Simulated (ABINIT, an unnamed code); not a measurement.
GaN (P6_3mc), treated twice.

The database entry behind the starting cell differs from later determinations by our own check (about 0.3 % short, ideal inner coordinate), so it need not match the best structure at ambient conditions.

```cif
data_structure
_symmetry_space_group_name_H-M 'P 1'
_symmetry_Int_Tables_number 1
_cell_length_a 3.1800
_cell_length_b 3.1800
_cell_length_c 5.1660
_cell_angle_alpha 90.000
_cell_angle_beta 90.000
_cell_angle_gamma 120.000
_cell_volume 45.24
loop_
_atom_site_label
_atom_site_type_symbol
_atom_site_fract_x
_atom_site_fract_y
_atom_site_fract_z
_atom_site_occupancy
Ga1 Ga 0.33333 0.66667 0.00000 1
Ga2 Ga 0.66667 0.33333 0.50000 1
N3 N 0.33333 0.66667 0.37500 1
N4 N 0.66667 0.33333 0.87500 1
```

The cell and positions come from the Crystallography Open Database and are kept as given unless a step says otherwise.

The first (ABINIT, G0W0 on PBE, norm-conserving files, 6×6×4 mesh, 144 bands, screening to 176.9 eV, Godby-Needs plasmon pole) moved the gap on the mesh from 1.99 eV to 2.87 eV.

**Question.** What gap does the second give (unnamed code, G0W0 on PBE, norm-conserving files, 6×6×4 mesh, 144 bands, screening to 176.87 eV, Godby-Needs plasmon pole)?

2.89 eV, that is +0.02 eV from the first. The unnamed code solves the quasiparticle equation, where the first program linearises it; linearised, the unnamed code gives 2.893 eV. The starting gaps are 1.995 eV and 1.995 eV, so the corrections differ by +0.023 eV. No run here separates the causes.

In the G0W0 run levels were corrected at 1 k point alone, so a gap called «on the mesh» is the least over those, and an edge elsewhere would be missed.

The many-body steps are scalar-relativistic: spin-orbit coupling is not in them.

Wall times in the study that this comes from, which may hold more runs than are used here (PBE, GaN, 4 atoms, k-mesh 6×6×4), on shared hosts:

| program | run | cutoff | bands | empty bands | screening cutoff | frequencies | hardware | wall time |
| --- | --- | --- | --- | --- | --- | --- | --- | --- |
| unnamed code | G0W0 | 1224.5 eV | – | 118 | 176.9 eV | plasmon pole | 4 threads of Intel Xeon Platinum 8259CL at 2.50GHz (Skylake/Cascade Lake) | 1.7 min |

Each time is that of one step. Some steps read the files of earlier runs, which need not all be listed here.

[Paths, hosts, dates, memory and timing lines, banners, echoed tables and standing remarks are left out of the program output.]

[Logs are printed without paths, hosts, clocks, repeated set-up lines and the standing remarks that a program may print on its own settings, such as how far it seeks lower states.]

[Runs of the session that timed out or met a known fault of the program may be left out.]

[Hosts, paths, dates, database ids (printed as entryN), source tags and the programs' standing remarks are cut or masked in the printed files.]

[G0W0 gaps are taken among the corrected bands and points alone; a level outside them can change the order at an edge.]

[Where the unnamed code stands beside ABINIT at settings called matched, ABINIT's density can come from a denser mesh and the files from another edition; pairs whose starting gaps differed by over 0.03 eV were left out, so agreement reads better than it is.]
